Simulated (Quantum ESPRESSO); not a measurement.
# Monolayer T-HfS2: surface electronic structure, part 2 of 6

Wanted: the bands by layer, the work function or ionisation potential, and valence spectra of monolayer T-HfS2.

Quantum ESPRESSO 7.5; DFT, PBEsol, plane waves, ultrasoft GBRV pseudopotentials, scalar-relativistic (the session's first sound run).

So far, gap on the k-mesh (eV): step 2 (relaxing the atoms) 1.30.

### 3. Self-consistent run

The self-consistent run comes first.

Contents of scf.in:

```
&control
  calculation = 'scf'
  prefix = 'pes'
  outdir = './tmp'
  pseudo_dir = './pp'
  tprnfor = .true.
/
&system
  ibrav = 0
  nat = 3
  ntyp = 2
  ecutwfc = 40.0
  ecutrho = 200.0
  occupations = 'smearing'
  nbnd = 20
  smearing = 'fd'
  degauss = 0.00147
/
&electrons
  conv_thr = 1.8e-08
  mixing_beta = 0.3
  electron_maxstep = 120
  mixing_mode = 'local-TF'
/
ATOMIC_SPECIES
S 32.0600 s_pbesol_v1.4.uspp.F.UPF
Hf 178.4900 hf_pbesol_v1.uspp.F.UPF
CELL_PARAMETERS angstrom
 3.639663910 0.000000000 0.000000000
 -1.819831950 3.152039930 0.000000000
 0.000000000 0.000000000 17.858804400
ATOMIC_POSITIONS crystal
S 0.333333330 0.666666670 0.579537570
Hf 0.000000000 0.000000000 0.500000000
S 0.666666670 0.333333330 0.420462430
K_POINTS automatic
12 12 1 0 0 0
```

The run is started by

```sh
$ OMP_NUM_THREADS=1 mpirun -n 4 pw.x -nk 4 -in scf.in > scf.out
```

Log:

```text
[banner, memory and clock lines left out]
Program PWSCF v.7.5 starts

          URL

     Message from routine setup:
     using ibrav=0 with symmetry is DISCOURAGED, use correct ibrav instead

     G-vector sticks info

     bravais-lattice index     =            0
     lattice parameter (alat)  =       6.8780  a.u.
     unit-cell volume          =    1382.6173 (a.u.)^3
     number of atoms/cell      =            3
     number of atomic types    =            2
     number of electrons       =        24.00
     number of Kohn-Sham states=           20
     kinetic-energy cutoff     =      40.0000  Ry
     charge density cutoff     =     200.0000  Ry
     scf convergence threshold =      1.8E-08
     mixing beta               =       0.3000
     number of iterations used =            8  local-TF  mixing
     Exchange-correlation= SLA  PW   PSX  PSC
                           (   1   4  10   8   0   0   0)

     celldm(1)=   6.877968  celldm(2)=   0.000000  celldm(3)=   0.000000
     celldm(4)=   0.000000  celldm(5)=   0.000000  celldm(6)=   0.000000

     crystal axes: (cart. coord. in units of alat)
               a(1) = (   1.000000   0.000000   0.000000 )
               a(2) = (  -0.500000   0.866025   0.000000 )
               a(3) = (   0.000000   0.000000   4.906718 )

     reciprocal axes: (cart. coord. in units 2 pi/alat)
               b(1) = (  1.000000  0.577351 -0.000000 )
               b(2) = (  0.000000  1.154701  0.000000 )
               b(3) = (  0.000000 -0.000000  0.203802 )

     PseudoPot. # 1 for S  read from file:
     ./pp/s_pbesol_v1.4.uspp.F.UPF
     Pseudo is Ultrasoft + core correction, Zval =  6.0
     Generated by new atomic code, or converted to UPF format
     Using radial grid of  907 points,  6 beta functions with:
                l(1) =   0
                l(2) =   0
                l(3) =   1
                l(4) =   1
                l(5) =   2
                l(6) =   2
     Q(r) pseudized with  8 coefficients,  rinner =    1.300   1.300   1.300
                                                       1.300   1.300

     PseudoPot. # 2 for Hf read from file:
     ./pp/hf_pbesol_v1.uspp.F.UPF
     Pseudo is Ultrasoft + core correction, Zval = 12.0
     Generated by new atomic code, or converted to UPF format
     Using radial grid of  921 points,  8 beta functions with:
                l(1) =   0
                l(2) =   0
                l(3) =   0
                l(4) =   1
                l(5) =   1
                l(6) =   2
                l(7) =   2
                l(8) =   3
     Q(r) pseudized with  6 coefficients,  rinner =    1.200   1.200   1.200
                                                       1.200   1.200   1.200
                                                       1.200

     atomic species   valence    mass     pseudopotential
     S                 6.00    32.06000     S ( 1.00)
     Hf               12.00   178.49000     Hf( 1.00)

     12 Sym. Ops., with inversion, found

   Cartesian axes

     site n.     atom                  positions (alat units)
         1        S      tau(   1) = (  -0.0000000   0.5773500   2.8436274  )
         2        Hf     tau(   2) = (   0.0000000   0.0000000   2.4533590  )
         3        S      tau(   3) = (   0.5000000   0.2886750   2.0630906  )

     number of k points=    19  Fermi-Dirac smearing, width (Ry)=  0.0015
                       cart. coord. in units 2pi/alat
        k(    1) = (   0.0000000   0.0000000   0.0000000), wk =   0.0138889
        k(    2) = (   0.0000000   0.0962251   0.0000000), wk =   0.0833333
        k(    3) = (   0.0000000   0.1924502   0.0000000), wk =   0.0833333
        k(    4) = (   0.0000000   0.2886753   0.0000000), wk =   0.0833333
        k(    5) = (   0.0000000   0.3849004   0.0000000), wk =   0.0833333
        k(    6) = (   0.0000000   0.4811254   0.0000000), wk =   0.0833333
        k(    7) = (   0.0000000  -0.5773505   0.0000000), wk =   0.0416667
        k(    8) = (   0.0833333   0.1443376   0.0000000), wk =   0.0833333
        k(    9) = (   0.0833333   0.2405627   0.0000000), wk =   0.1666667
        k(   10) = (   0.0833333   0.3367878   0.0000000), wk =   0.1666667
        k(   11) = (   0.0833333   0.4330129   0.0000000), wk =   0.1666667
        k(   12) = (   0.0833333   0.5292380   0.0000000), wk =   0.1666667
        k(   13) = (   0.1666667   0.2886753   0.0000000), wk =   0.0833333
        k(   14) = (   0.1666667   0.3849004   0.0000000), wk =   0.1666667
        k(   15) = (   0.1666667   0.4811254   0.0000000), wk =   0.1666667
        k(   16) = (   0.1666667   0.5773505   0.0000000), wk =   0.0833333
        k(   17) = (   0.2500000   0.4330129   0.0000000), wk =   0.0833333
        k(   18) = (   0.2500000   0.5292380   0.0000000), wk =   0.1666667
        k(   19) = (   0.3333333   0.5773505   0.0000000), wk =   0.0277778

     Dense  grid:    66079 G-vectors     FFT dimensions: (  32,  32, 160)

     Smooth grid:    47145 G-vectors     FFT dimensions: (  27,  27, 135)

     Check: negative core charge=   -0.000015

     Initial potential from superposition of free atoms

     starting charge      21.9999, renormalised to      24.0000

     negative rho (up, down):  1.134E-01 0.000E+00
     Starting wfcs are   21 randomized atomic wfcs

     per-process dynamical memory:    59.6 Mb

     Self-consistent Calculation

     iteration #  1     ecut=    40.00 Ry     beta= 0.30
     Davidson diagonalization with overlap
     ethr =  1.00E-02,  avg # of iterations =  7.7

     negative rho (up, down):  1.063E-01 0.000E+00

     total energy              =    -207.24387542 Ry
     estimated scf accuracy    <       1.07613298 Ry

     iteration #  2     ecut=    40.00 Ry     beta= 0.30
     Davidson diagonalization with overlap
     ethr =  4.48E-03,  avg # of iterations =  1.0

     negative rho (up, down):  8.298E-02 0.000E+00

     total energy              =    -206.69796840 Ry
     estimated scf accuracy    <       0.74253056 Ry

     iteration #  3     ecut=    40.00 Ry     beta= 0.30
     Davidson diagonalization with overlap
     ethr =  3.09E-03,  avg # of iterations =  2.3

     negative rho (up, down):  8.830E-02 0.000E+00

     total energy              =    -206.91221461 Ry
     estimated scf accuracy    <       0.08696330 Ry

     iteration #  4     ecut=    40.00 Ry     beta= 0.30
     Davidson diagonalization with overlap
     ethr =  3.62E-04,  avg # of iterations =  6.3

     negative rho (up, down):  9.174E-02 0.000E+00

     total energy              =    -206.92422279 Ry
     estimated scf accuracy    <       0.03519301 Ry

[...]
Davidson diagonalization with overlap
     ethr =  6.74E-06,  avg # of iterations =  6.3

     negative rho (up, down):  1.116E-01 0.000E+00

     total energy              =    -206.90599016 Ry
     estimated scf accuracy    <       0.00110532 Ry

     iteration #  8     ecut=    40.00 Ry     beta= 0.30
     Davidson diagonalization with overlap
     ethr =  4.61E-06,  avg # of iterations =  2.7

     negative rho (up, down):  1.113E-01 0.000E+00

     total energy              =    -206.90630501 Ry
     estimated scf accuracy    <       0.00003961 Ry

     iteration #  9     ecut=    40.00 Ry     beta= 0.30
     Davidson diagonalization with overlap
     ethr =  1.65E-07,  avg # of iterations =  3.9

     negative rho (up, down):  1.112E-01 0.000E+00

     total energy              =    -206.90631222 Ry
     estimated scf accuracy    <       0.00011961 Ry

     iteration # 10     ecut=    40.00 Ry     beta= 0.30
     Davidson diagonalization with overlap
     ethr =  1.65E-07,  avg # of iterations =  1.1

     negative rho (up, down):  1.113E-01 0.000E+00

     total energy              =    -206.90626832 Ry
     estimated scf accuracy    <       0.00010556 Ry

     iteration # 11     ecut=    40.00 Ry     beta= 0.30
     Davidson diagonalization with overlap
     ethr =  1.65E-07,  avg # of iterations =  2.2

     negative rho (up, down):  1.111E-01 0.000E+00

     total energy              =    -206.90627033 Ry
     estimated scf accuracy    <       0.00001863 Ry

     iteration # 12     ecut=    40.00 Ry     beta= 0.30
     Davidson diagonalization with overlap
     ethr =  7.76E-08,  avg # of iterations =  2.0

     negative rho (up, down):  1.107E-01 0.000E+00

     total energy              =    -206.90627282 Ry
     estimated scf accuracy    <       0.00000352 Ry

     iteration # 13     ecut=    40.00 Ry     beta= 0.30
     Davidson diagonalization with overlap
     ethr =  1.47E-08,  avg # of iterations =  1.1

     negative rho (up, down):  1.107E-01 0.000E+00

     total energy              =    -206.90627045 Ry
     estimated scf accuracy    <       0.00000505 Ry

     iteration # 14     ecut=    40.00 Ry     beta= 0.30
     Davidson diagonalization with overlap
     ethr =  1.47E-08,  avg # of iterations =  2.0

     negative rho (up, down):  1.107E-01 0.000E+00

     total energy              =    -206.90627123 Ry
     estimated scf accuracy    <       0.00000014 Ry

     iteration # 15     ecut=    40.00 Ry     beta= 0.30
     Davidson diagonalization with overlap
     ethr =  5.88E-10,  avg # of iterations =  4.0

     negative rho (up, down):  1.107E-01 0.000E+00

     total energy              =    -206.90627127 Ry
     estimated scf accuracy    <       0.00000014 Ry

     iteration # 16     ecut=    40.00 Ry     beta= 0.30
     Davidson diagonalization with overlap
     ethr =  5.88E-10,  avg # of iterations =  2.1

     negative rho (up, down):  1.107E-01 0.000E+00

     End of self-consistent calculation

          k = 0.0000 0.0000 0.0000 (  5803 PWs)   bands (ev):

   -63.8322 -32.5125 -32.3977 -32.3977 -14.8538 -13.3692  -6.0565  -4.7107
    -4.7107  -2.8412  -2.0092  -2.0092   0.0225   0.0225   0.8529   3.0627
     3.6433   3.7771   3.8621   3.8621

          k = 0.0000 0.0962 0.0000 (  5846 PWs)   bands (ev):

   -63.8318 -32.5099 -32.4112 -32.4008 -14.7718 -13.3775  -5.9688  -4.8774
    -4.6658  -2.6730  -2.5242  -2.2152   0.0581   0.2825   1.0173   3.2122
     3.3242   3.7975   3.8062   3.9635

          k = 0.0000 0.1925 0.0000 (  5874 PWs)   bands (ev):

   -63.8306 -32.5030 -32.4474 -32.4090 -14.5410 -13.3995  -5.7362  -5.1736
    -4.5537  -3.5303  -2.6046  -2.4253  -0.0829   0.8140   1.3821   2.9150
     3.6416   3.7402   4.1771   4.4926

          k = 0.0000 0.2887 0.0000 (  5884 PWs)   bands (ev):

   -63.8290 -32.4984 -32.4912 -32.4200 -14.2110 -13.4218  -5.6304  -5.2716
    -4.4394  -4.4013  -2.9250  -2.4654  -0.3334   1.3277   1.7309   3.0516
     3.8168   4.1912   4.6763   5.1605

          k = 0.0000 0.3849 0.0000 (  5922 PWs)   bands (ev):

   -63.8274 -32.5450 -32.4835 -32.4311 -13.8867 -13.4026  -6.0618  -5.2284
    -4.4973  -4.3971  -3.0776  -2.8109  -0.5430   1.7187   1.9913   3.7270
     4.0439   4.5257   4.9955   5.6288

          k = 0.0000 0.4811 0.0000 (  5918 PWs)   bands (ev):

   -63.8263 -32.5798 -32.4765 -32.4391 -13.7266 -13.2787  -6.5898  -5.1279
    -4.4217  -4.2692  -3.1604  -3.0985  -0.6630   1.9850   2.1038   4.1733
     4.2792   4.7231   4.9503   5.8976

          k = 0.0000-0.5774 0.0000 (  5926 PWs)   bands (ev):

   -63.8259 -32.5925 -32.4740 -32.4421 -13.6996 -13.1923  -6.8028  -5.0215
    -4.4413  -4.2551  -3.2476  -3.0902  -0.7029   2.0882   2.0946   4.2399
     4.3764   4.4994   5.5042   6.3409

          k = 0.0833 0.1443 0.0000 (  5843 PWs)   bands (ev):

   -63.8310 -32.5052 -32.4353 -32.4069 -14.6151 -13.3929  -5.8046  -5.0953
    -4.6002  -3.1853  -2.6040  -2.4645   0.3014   0.3185   1.3333   3.0498
     3.4399   3.6590   4.0632   4.3695

          k = 0.0833 0.2406 0.0000 (  5886 PWs)   bands (ev):

[...]
3.4378   3.9988   4.5317   4.9719

          k = 0.0833 0.3368 0.0000 (  5896 PWs)   bands (ev):

[...]
3.7480   4.6087   5.0770   5.5819

          k = 0.0833 0.4330 0.0000 (  5944 PWs)   bands (ev):

[...]
4.4265   4.8028   5.4777   5.4961

          k = 0.0833 0.5292 0.0000 (  5921 PWs)   bands (ev):

[...]
4.5788   4.8202   5.3403   6.4659

          k = 0.1667 0.2887 0.0000 (  5891 PWs)   bands (ev):

[...]
3.6032   4.5153   5.0796   5.5415

          k = 0.1667 0.3849 0.0000 (  5931 PWs)   bands (ev):

[...]
4.3215   5.1879   5.5771   5.9921

          k = 0.1667 0.4811 0.0000 (  5918 PWs)   bands (ev):

[...]
4.8509   5.2261   5.7884   6.1365

          k = 0.1667 0.5774 0.0000 (  5899 PWs)   bands (ev):

   -63.8255 -32.5756 -32.4731 -32.4719 -13.5686 -13.2436  -6.4779  -5.2813
    -4.4320  -4.2149  -3.8575  -3.3322   0.1128   1.8075   1.9297   3.6947
     4.6603   5.3880   5.6645   7.0025

          k = 0.2500 0.4330 0.0000 (  5937 PWs)   bands (ev):

   -63.8259 -32.5552 -32.4816 -32.4728 -13.4771 -13.4391  -6.0107  -5.4546
    -4.7137  -4.1032  -4.0796  -3.1487   0.6168   1.1528   2.0410   3.3565
     4.8147   5.8182   5.9026   6.1797

          k = 0.2500 0.5292 0.0000 (  5910 PWs)   bands (ev):

   -63.8253 -32.5566 -32.5003 -32.4706 -13.4480 -13.3183  -6.1002  -5.4256
    -4.9945  -4.0430  -3.8934  -3.4603   0.5762   1.4988   1.8993   3.5773
     4.5459   5.9086   6.2268   6.7825

          k = 0.3333 0.5774 0.0000 (  5907 PWs)   bands (ev):

   -63.8251 -32.5324 -32.5324 -32.4695 -13.3566 -13.3566  -5.7873  -5.4708
    -5.4708  -3.8158  -3.8158  -3.7475   0.7016   1.6665   1.6665   3.9706
     3.9706   6.0319   7.1939   7.1953

     the Fermi energy is    -1.5332 ev

!    total energy              =    -206.90627131 Ry
     estimated scf accuracy    <          8.6E-09 Ry
     smearing contrib. (-TS)   =      -0.00000000 Ry
     internal energy E=F+TS    =    -206.90627131 Ry

     The total energy is F=E-TS. E is the sum of the following terms:
     one-electron contribution =    -627.21189230 Ry
     hartree contribution      =     313.42136813 Ry
     xc contribution           =     -92.00548645 Ry
     ewald contribution        =     198.88973932 Ry

     convergence has been achieved in  16 iterations

     negative rho (up, down):  1.107E-01 0.000E+00

     Forces acting on atoms (cartesian axes, Ry/au):

     atom    1 type  1   force =     0.00000000    0.00000000    0.00146638
     atom    2 type  2   force =     0.00000000    0.00000000    0.00000000
     atom    3 type  1   force =     0.00000000    0.00000000   -0.00146638

     Total force =     0.002074     Total SCF correction =     0.000116

     XML data file, charge density, pseudopotentials, collected wavefunctions

                                        0.00s GPU  (     327 calls)
```

Run time: 24 s. Hardware: 4 MPI ranks of Arm Neoverse V2, shared host.

Numbers from this step:

```
free energy       : -2815.1032 eV
Fermi energy      : -1.533 eV
gap on the k-mesh : 1.306 eV
```

### 4. Planar potential and vacuum level

pp.x writes the bare plus Hartree potential and average.x takes its planar mean, whose flat part in the vacuum is the vacuum level.

Contents of pp.in:

```
&inputpp
  prefix = 'pes'
  outdir = './tmp'
  filplot = 'v.dat'
  plot_num = 11
/
```

Contents of average.in:

```
1
v.dat
1.0
400
3
3.779
```

The run is started by

```sh
$ OMP_NUM_THREADS=1 pp.x -in pp.in > pp.out
$ OMP_NUM_THREADS=1 average.x < average.in > average.out
```

Log:

```text
[banner, memory and clock lines left out]
Program POST-PROC v.7.5 starts

          URL

     ./tmp/pes.save/

     IMPORTANT: XC functional enforced from input :
     Exchange-correlation= PBESOL
                           (   1   4  10   8   0   0   0)
     Any further DFT definition will be discarded
     Please, verify this is what you really want

     G-vector sticks info

     Check: negative core charge=   -0.000015

     negative rho (up, down):  1.107E-01 0.000E+00

     Calling punch_plot, plot_num =  11
     Writing data to file  v.dat
     Message from routine chdens:
     namelist plot not found or invalid, exiting
```

It took 2.1 s on 1 MPI rank.

Numbers from this step:

```yaml
ionisation_potential_upper_face: 6.430 eV
upper_vacuum_level_less_the_lowest_empty_level_kohn_sham_affinity: 5.124 eV
ionisation_potential_lower_face: 6.430 eV
```

From the valence-band maximum. Table of planar mean, electrostatic potential by z:

| z (Å) | planar mean, electrostatic potential (eV) |
| --- | --- |
| 0 | 6.43 |
| 1 | 6.43 |
| 2 | 6.43 |
| 3 | 6.43 |
| 4 | 6.43 |
| 5 | 6.41 |
| 6 | 6.09 |
| 7 | -1.26 |
| 8 | -6.49 |
| 9 | -4.61 |
| 10 | -7.79 |
| 11 | 1.34 |
| 12 | 6.22 |
| 13 | 6.42 |
| 14 | 6.43 |
| 15 | 6.43 |
| 16 | 6.43 |
| 17 | 6.43 |

[end of part 2 of 6]

[Logs are printed without paths, hosts, clocks, repeated set-up lines and the standing remarks that a program may print on its own settings, such as how far it seeks lower states.]

[Hosts, paths, dates, database ids (printed as entryN), source tags and the programs' standing remarks are cut or masked in the printed files.]

[Maps of the electrostatic potential energy from the unnamed code leave out the sawtooth potential of an applied field or a dipole correction, so their vacuum need not be flat; work functions include it.]
